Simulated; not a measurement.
# C (Fd-3m): V_C, q = 0, part 2 of 2

Wanted: the geometry of V_C at charge 0 in C (Fd-3m), and the states that it brings. We take a cell of 128 host atoms with 1 C taken out.

Plane-wave PAW DFT, PBEsol; relaxation and single points of a defect supercell.

So far: Set-up; Geometry, PBEsol.

## Step 3: Single point

Level of this step: plane-wave PAW DFT, PBEsol; single point of a neutral defect supercell on the structure relaxed with PBEsol; PAW set soft_1.

Defect states can disperse in a cell of this size, so the energy is taken again at a 2×2×2 shifted mesh, on the relaxed structure. This run also reports how far each state near the gap is spread, and the spin density at the nuclei.

The sampling is now a 2×2×2 shifted mesh.

q0_M2.point/input.yaml reads:

```yaml
crystal:
  checkpoint: "../q0_M2.relax.run"
  host: checkpoint
basis:
  ecutwfc: 420
  xc_grid: 2
hamiltonian:
  xc: pbesol
  pseudopotentials: { kind: paw, paw: { folder: soft_1 }, xc_functional: pbe }
kpoints:
  mp_grid: { grid: [2, 2, 2], shift: [0.5, 0.5, 0.5] }
magnetization:
  spin_polarized: true
  initial_magnetization: 2
  spin_locking: { lock_magnetization: hard }
scf:
  occupations: { method: fermi_dirac, width: 0.01 }
  max_iter: 100
output:
  forces: true
  eigenvalues: true
  charged_corrections:
    epsilon: 5.87
    static_epsilon: 5.87
    defect_position: [0.5, 0.5, 0.5]
  eigenstates: { localisation: true }
  populations: true
  efg: {}
  band_densities: [{ bands: [v1, v1] }, { bands: [c1, c1] }]
  write_density: true
  write_potential: true
  volumetric_format: npy
  elf: true
checkpoint:
  read: "../q0_M2.relax.run"
  write: "../q0_M2.point.run"
  compress: false
  write_wavefunctions: false
  write_every: 100000
```

Run with:

```console
dft run input.yaml --threads 8 --pin off --max-ram 15073MiB --backend cpu --events-out ev --progress --plain --runs-dir out
```

Numbers of over 12 decimals in the logs are rounded to 6 here.

Log:

```text
[...]
crystal.checkpoint: the structure is that of <dir>, a `relax` run, at its step 8: its result, under pbesol at a charge of 0 e; 127 atoms read, 0 with a starting moment; crystal.structure_sha256 for this input is
[...]
Crystal: 127 atoms, lattice volume = 718.100 Å³
Basis set: ecut = 420 eV, 14163 PW (Γ), exchange–correlation on 144×144×144 points (8 copies of the dense FFT grid, shifted against one another)
Bands: 382, of which v1, the nominal top of the filled ones, is band 254 counted from 1 (253 counted from 0)
Symmetry: 1 space group operations
[...]
k-points: 4 of 8 (time reversal used)
[...]
Stability of the state it starts from, as read at its close in the collinear treatment: not read negative (Ritz values of 1 − χ₀K, real part plus size of imaginary part, from 0.40 to 0.90, by its mixing steps under no symmetry); [...]
Starting moments: Σ|m| = 2 μB on 127 of 127 sites; this step starts from the density that it was given
[...]
iter 1 solved again at ethr=4.37e-5 eV; its pass at ethr=3.10e-3 eV (dr2=2.22e-1 eV) is discarded
[...]
SCF iter  13: F=-31320.188435 eV  HF=-31320.188435 eV  |F-HF|=9.64e-9  |Δ(HF+E_count)|=   9.19e-9  Δρ=6.09e-7 (↑6.09e-7 ↓2.90e-7)  dr2=1.22e-8  dr2_m=5.10e-10  M=2.000 μB ∫|m|=2.208 μB  ethr=1.97e-11  ⟨swp⟩=15.0  Hψ=21010  notcnv=0
SCF 1 converged in 13 iterations: F = -31320.188435 eV  dr2 = 1.22e-8
[...]
SCF converged after 13 iterations
[...]
Magnetization: 2.0000 μB (255.0000 up, 253.0000 down)
Absolute magnetization: 2.2098 μB (∫|ρ↑−ρ↓|, with the PAW one-centre terms)
[...]
Per-site moments (μB) at R_I (Å): [(-0.000114222, 0.634543), (0.000556279, 0.634585), (-4.3367287254691354e-5, 0.634523), [... 124 left out ...]
Free energy (F): -31320.188435 eV
[...]
Internal energy: -31320.185377 eV  (E = F + TS)
E sigma→0 (E₀):  -31320.186906 eV
Entropy (-TS):   -0.003058 eV (-0.024 meV/atom)
Fermi energy:    14.601560 (↑ 14.601560, ↓ 13.905874) eV
[...]
--- Forces (eV/Å), atoms counted from 1 ---
  atom   1  C      0.03458855     0.03288207     0.03284071
  atom   2  C     -0.02829201    -0.03594098    -0.03575986
  [... 50 atoms left out ...]
  atom  53  C      0.08839417    -0.01835641    -0.01584125
  atom  54  C     -0.03095497     0.08073302     0.07166307
  atom  55  C      0.17765027    -0.17886073    -0.10970791
  [... 5 atoms left out ...]
  atom  61  C      0.17515019    -0.10847522    -0.17263553
  [... 16 atoms left out ...]
  atom  78  C     -0.14435404    -0.07585099     0.31814509
  [... 5 atoms left out ...]
  atom  84  C     -0.14969240     0.32404020    -0.07551366
  atom  85  C     -0.20489198    -0.10728371    -0.10987063
  [... 6 atoms left out ...]
  atom  92  C      0.04985346    -0.03525232     0.02572851
  [... 15 atoms left out ...]
  atom 108  C      0.01837927     0.02893970    -0.11334104
  [... 5 atoms left out ...]
  atom 114  C      0.01269307    -0.12182173     0.03611580
  [... 13 atoms left out ...]
  max |Σ_I F_I| component: 2.91e-5 eV/Å
--- PAW observables at the nuclei: V_zz in 10²¹ V/m², potentials from the cell's mean, atoms counted from 1 ---
  [... 104 lines on atoms farther from the defect left out ...]
  atom  53  C  V_zz =    +0.554620   η = 0.4906   by run symmetry: allowed
            electrostatic potential = -419.026836 V   contact ρ = 860.040146 e/Å³   contact ρ_s (e/Å³): all electrons -0.002260, valence -0.001939
  atom  54  C  V_zz =    +1.878369   η = 0.0939   by run symmetry: allowed
[...]
atom  55  C  V_zz =    +0.644407   η = 0.0822   by run symmetry: allowed
[...]
atom  61  C  V_zz =    +0.642621   η = 0.0887   by run symmetry: allowed
[...]
atom  78  C  V_zz =    +0.823915   η = 0.1806   by run symmetry: allowed
[...]
atom  84  C  V_zz =    +0.835872   η = 0.1821   by run symmetry: allowed
[...]
atom  85  C  V_zz =    -0.613238   η = 0.0223   by run symmetry: allowed
[...]
atom  92  C  V_zz =    -0.524112   η = 0.6985   by run symmetry: allowed
[...]
atom 108  C  V_zz =    +0.538215   η = 0.2016   by run symmetry: allowed
[...]
atom 114  C  V_zz =    +0.541727   η = 0.1922   by run symmetry: allowed
[...]
--- Band table (eV; the first three rows and the last of 8) ---
[...]
[... further k-points left out ...]
--- Löwdin populations: 127 sites ---
  site symbol       q [e]    m [muB]
     0      C      3.9872    -0.0003
     1      C      3.9864     0.0009
  [... 50 atoms left out ...]
    52      C      3.9783    -0.0030
    53      C      4.0051     0.1851
    54      C      3.9784    -0.0055
  [... 5 atoms left out ...]
    60      C      3.9784    -0.0055
  [... 16 atoms left out ...]
    77      C      4.0305     0.4267
  [... 5 atoms left out ...]
    83      C      4.0302     0.4242
    84      C      4.0694     0.6271
  [... 6 atoms left out ...]
    91      C      3.9798    -0.0175
  [... 15 atoms left out ...]
   107      C      3.9790    -0.0146
  [... 5 atoms left out ...]
   113      C      3.9790    -0.0146
  [... 13 atoms left out ...]
  spilling = 0.003382 (of n_electrons = 508.000000)
--- Band densities, each state counted as filled ---
  window                                       electrons  max residual (eV)  cut levels
  bands: [v1, v1]                    1.000000 + 1.000000             2.4e-4           0
  bands: [c1, c1]                    1.000000 + 1.000000             2.4e-4           0
```

Elapsed: 4.8 min, on 8 threads of Arm Neoverse N1, shared host; peak memory 9.1 GiB; 33 min of CPU time.

The column dr2 measures how far the density is from self-consistency, as an energy; F and HF (Harris–Foulkes) agree once it is small.

Under PBEsol at a 2×2×2 shifted mesh the largest force component on this structure is 0.32 eV/Å, so it isn't at rest in these settings.

From eigenstates.tsv, first k-point; energies on the run's zero. The participation number counts the atoms that a state is spread over, of 127; bands count from 0.

```
spin  band  energy (eV)  occupation  participation  largest share on  share
down   247       11.989        1.00           21.8               C54   0.14
down   248       12.025        1.00          114.4               C10   0.01
down   249       12.040        1.00          109.1               C84   0.02
down   250       12.495        1.00          119.3               C85   0.02
down   251       12.960        1.00          115.5               C78   0.01
down   252       12.963        1.00          115.4               C54   0.01
down   253       15.317        0.00            6.1               C54   0.38
down   254       15.499        0.00            5.8               C84   0.29
down   255       15.614        0.00            5.3               C85   0.41
down   256       17.949        0.00          119.7              C126   0.01
down   257       17.954        0.00          119.7              C126   0.01
  up   248       12.001        1.00          112.4               C10   0.01
  up   249       12.013        1.00          112.7               C34   0.02
  up   250       12.446        1.00          111.2               C85   0.02
  up   251       12.904        1.00          106.8               C78   0.02
  up   252       12.918        1.00          108.1               C54   0.03
  up   253       14.421        1.00            4.9               C85   0.43
  up   254       14.614        0.23            6.6               C78   0.27
  up   255       14.771        0.00            6.5               C54   0.36
  up   256       17.936        0.00          120.0              C126   0.01
  up   257       17.938        0.00          120.3              C126   0.01
  up   258       17.942        0.00          117.5              C127   0.01
```

Löwdin populations of the atoms near the centre, and their excess over far atoms of the same element, which can also hold differences between inequivalent host sites (the log counts sites from 0):

```
atom  distance from the centre (Å)  electrons  excess
 C54                          1.63      4.005   0.018
 C84                          1.66      4.030   0.044
 C78                          1.66      4.030   0.044
 C85                          1.67      4.069   0.083
 C55                          2.48      3.978  -0.008
 C61                          2.48      3.978  -0.008
C114                          2.48      3.979  -0.008
C108                          2.48      3.979  -0.008
```

The largest moments in the atoms' spheres: C85 0.27, C78 0.19, C84 0.19, C54 0.09, C93 0.02, C87 0.02 μB.

Contact couplings A = (2/3) μ0 ge μB gN μN ρs / (2S h), for each element's most abundant magnetic isotope:

```
atom  isotope  distance from the centre (Å)  contact spin density (e/Å³)  A (MHz)
 C85      13C                          1.67                         1.12     93.4
 C78      13C                          1.66                        0.872     72.6
 C84      13C                          1.66                        0.868     72.3
 C54      13C                          1.63                        0.531     44.3
C117      13C                          3.88                        0.194     16.2
 C87      13C                          3.88                        0.191     15.9
 C93      13C                          3.88                        0.191     15.9
 C72      13C                          3.89                        0.154     12.8
 C89      13C                          3.89                        0.154     12.8
C101      13C                          3.88                        0.150     12.5
```

Spin density in the ac plane at fractional y = 0.500, through the centre, with atoms of C within 0.45 Å of it.

Ten even steps from '_' (-0.01 e/Å³) to '@' (0.27 e/Å³), each cell a mean:
```
________________________________________________________
________________________________________________________
________________________________________________________
____________________________....________________________
____________________________......______________________
________________________________________________________
________________________________________________________
________________________________________________________
__________________....____..::::......__________________
__________________::--..__..==%%**....______..__________
__________________::==::____::**@@==________....________
____________________....______::====..________..________
________________________________......__________________
__________________________....::....____________________
__________________________..--++==::____________________
____________________________..==**--..__________________
________________________________....____________________
________________________________________________________
________________________________________________________
________________________________________________________
______________________________....__________....________
________________________________..____________..________
________________________________________________________
________________________________________________________
```
Columns run along a (10.1 Å), rows up along c (10.1 Å). Atoms in or near the plane, at fractional coordinates: C at (0.00, 0.00), C at (0.00, 0.25), C at (0.00, 0.50), C at (0.00, 0.75), C at (0.25, 0.00), C at (0.25, 0.25), C at (0.25, 0.50), C at (0.25, 0.75), C at (0.50, 0.00), C at (0.50, 0.25), C at (0.50, 0.75), C at (0.75, 0.00), C at (0.75, 0.25), C at (0.75, 0.50) and more.

Electrostatic potential energy in the ac plane at fractional y = 0.500, through the centre, with atoms of C within 0.45 Å of it. With pseudopotentials it is smooth inside the atoms' cores, unlike the true potential.

Ten even steps from '_' (-46 eV) to '@' (16 eV), each cell a mean:
```
__::##@@@@%%--__::##@@@@%%--__::##@@@@%%==__::##@@@@%%==
****##@@@@@@%%****##@@@@@@%%****##@@@@@@%%****%%@@@@@@%%
%%####%%@@@@@@%%####%%@@@@@@%%####%%@@@@@@%%####%%@@@@@@
%%**==**%%%%%%%%**==**%%%%%%%%**==**%%%%%%%%**==**%%%%%%
++**++**##**--++**++++##++--++**++**##++--==**++**##++--
__==##%%%%++____--##%%%%++____--##%%%%++____--##%%%%++__
__::##@@@@%%--__..**@@@@%%--__::##@@@@%%==__::##@@@@%%==
****##@@@@@@%%**++##@@@@@@%%****##@@@@@@%%****%%@@@@@@%%
%%####%%@@@@@@%%####@@@@@@@@@@####%%@@@@@@%%####%%@@@@@@
%%++==**%%%%%%##++++##@@@@@@@@##++**%%%%%%%%**==**%%%%%%
==**++**##++--==****##@@@@@@@@@@##**##++--==##++++##++--
__==##%%%%++____--##%%@@@@@@@@@@@@@@%%++____==##%%%%++__
__::##@@@@%%==__::**@@@@@@@@@@@@@@@@@@%%==..::##@@@@%%==
****##@@@@@@%%****##@@@@@@@@@@@@@@@@@@@@%%****%%@@@@@@%%
%%####%%@@@@@@%%####%%@@@@@@@@%%%%@@@@@@@@%%####%%@@@@@@
%%**==**%%%%%%%%**==**%%%%%%%%##**##%%%%%%%%**==**%%%%%%
++**++++##++--++**++++##++--==##++**##++::==##++**##++--
__==##%%%%++____--##%%%%++____--##%%%%++____==##%%%%++__
__::##@@@@%%--__::##@@@@%%==..::##@@@@%%==..::##@@@@%%==
****%%@@@@@@%%****##@@@@@@%%****%%@@@@@@%%****%%@@@@@@%%
%%####%%@@@@@@%%####%%@@@@@@%%####%%@@@@@@%%####%%@@@@@@
%%**==**%%%%%%%%**==**%%%%%%%%**==**%%%%%%%%**==**%%%%%%
++**++++##++--++**++++##++--==**++++##++--==##++**##++--
__--##%%%%++____--##%%%%++____--##%%%%++____--##%%%%++__
```
Columns run along a (10.1 Å; values clipped at the 3rd and 97th percentile), rows up along c (10.1 Å). Atoms in or near the plane, at fractional coordinates: C at (0.00, 0.00), C at (0.00, 0.25), C at (0.00, 0.50), C at (0.00, 0.75), C at (0.25, 0.00), C at (0.25, 0.25), C at (0.25, 0.50), C at (0.25, 0.75), C at (0.50, 0.00), C at (0.50, 0.25), C at (0.50, 0.75), C at (0.75, 0.00), C at (0.75, 0.25), C at (0.75, 0.50) and more.

Valence density in the ac plane at fractional y = 0.500, through the centre, with atoms of C within 0.45 Å of it. It is the smooth field of the valence electrons, not physical close to the nuclei.

Ten even steps from '_' (0.1 e/Å³) to '@' (1.7 e/Å³), each cell a mean:
```
@@%%==....--##@@%%==....--##@@@@==....--##@@@@==....--##
**##==..____::**%%==..____::**%%==..____::**%%==..____::
--**++::..__..--**++::..__..--**++::..__..--**++::..__..
==****++--::::==****++--::--==****++------==****++------
%%##********######******########******##%%%%##******####
@@%%++--==##@@@@@@++--==##@@@@%%++--==##@@@@@@++--==##@@
@@%%==....--##@@@@==....--##@@@@==....--##@@@@==....--##
**%%==..____--##%%==..____::**%%++..____::**%%==..____::
--**++::..__..==**++::______--****--..__..--**++::..__..
==****++--::--==****--..____..==**++==----==****++------
%%##******##%%%%##**==..______..==++**%%%%####******##%%
@@%%++--==##@@@@@@++::..________..::==##@@@@%%++--==##@@
@@%%==....--##@@@@==..______________..--##@@%%==....--##
**%%==..____::**%%==..__________________::**%%==..____::
--**++::..__..--**++::______..::::..____..--**++::..__..
==****++--::--==****++--::::--==++==--::--==****++--::--
%%##******##%%%%##******##%%%%##******##%%%%##******##%%
@@%%++--==##@@@@%%++--==##@@@@@@++==++%%@@@@%%++--==##@@
@@%%==....--##@@%%==....--##@@@@==::..--##@@%%==....--##
**##==..____::**##==..____::**##==..____::**##==..____::
--**++::..__..--**++::..__..--**++::..__..--**++::..__..
==****++--::--==****++------==****++------==****++--::--
%%##******####%%##******##%%%%##******##%%%%##******####
@@%%++--==%%@@@@%%++--==%%@@@@@@++--==%%@@@@@@++--==##@@
```
Columns run along a (10.1 Å), rows up along c (10.1 Å). Atoms in or near the plane, at fractional coordinates: C at (0.00, 0.00), C at (0.00, 0.25), C at (0.00, 0.50), C at (0.00, 0.75), C at (0.25, 0.00), C at (0.25, 0.25), C at (0.25, 0.50), C at (0.25, 0.75), C at (0.50, 0.00), C at (0.50, 0.25), C at (0.50, 0.75), C at (0.75, 0.00), C at (0.75, 0.25), C at (0.75, 0.50) and more.

## Step 4: What came out

| Property | Result |
| --- | --- |
| charge | 0 |
| total moment | 2.00 μB, locked in the input |
| energy gained in the first finished relaxation of this state as set up | 7.66 eV, from the randomly displaced start |
| largest displacement from the ideal sites | 0.13 Å |
| atoms nearest to the centre | C 1.63, C 1.66, C 1.66, C 1.67, C 2.48, C 2.48, C 2.48, C 2.48, C 2.50, C 2.50, C 2.50, C 2.51, C 2.51, C 2.51 Å |
| states at the filling edge | filled in part |

**Reading.** At charge 0 the cell relaxes by 7.66 eV from its start (a figure that depends in part on that start) in its first finished relaxation; after the last one (PBEsol) atoms stand up to 0.13 Å from the ideal sites. place-levels (PBEsol) holds charge 0 at 2 μB (lowest) and 0 μB (0.16 eV over the lowest), and puts (+1/0) at 0.77 eV and (0/−1) at 1.77 eV above the valence top, with a gap of 4.02 eV. The energy fell by 7.664 eV from the randomly displaced start; against the sites as typed, C85 ends farthest off, by 0.13 Å, once the mean shift is taken out. Under PBEsol at a 2×2×2 shifted mesh, some levels at the filling edge are filled in part, under a smearing of 0.01 eV. Limits: PBEsol makes the gap too small and tends to spread out bound carriers; force components of up to 0.32 eV/Å remain in a run at the final settings.

[Logs are printed without paths, hosts, clocks, repeated set-up lines and the standing remarks that a program may print on its own settings, such as how far it seeks lower states.]

[Hosts, paths, dates, database ids (printed as entryN), source tags and the programs' standing remarks are cut or masked in the printed files.]

[A defect's name tells the site on which it was built; relaxed atoms can leave that site.]

[For some hosts the program warned that the k-mesh of the response run may be too coarse for force constants and the static dielectric constant; such warnings are not shown here.]
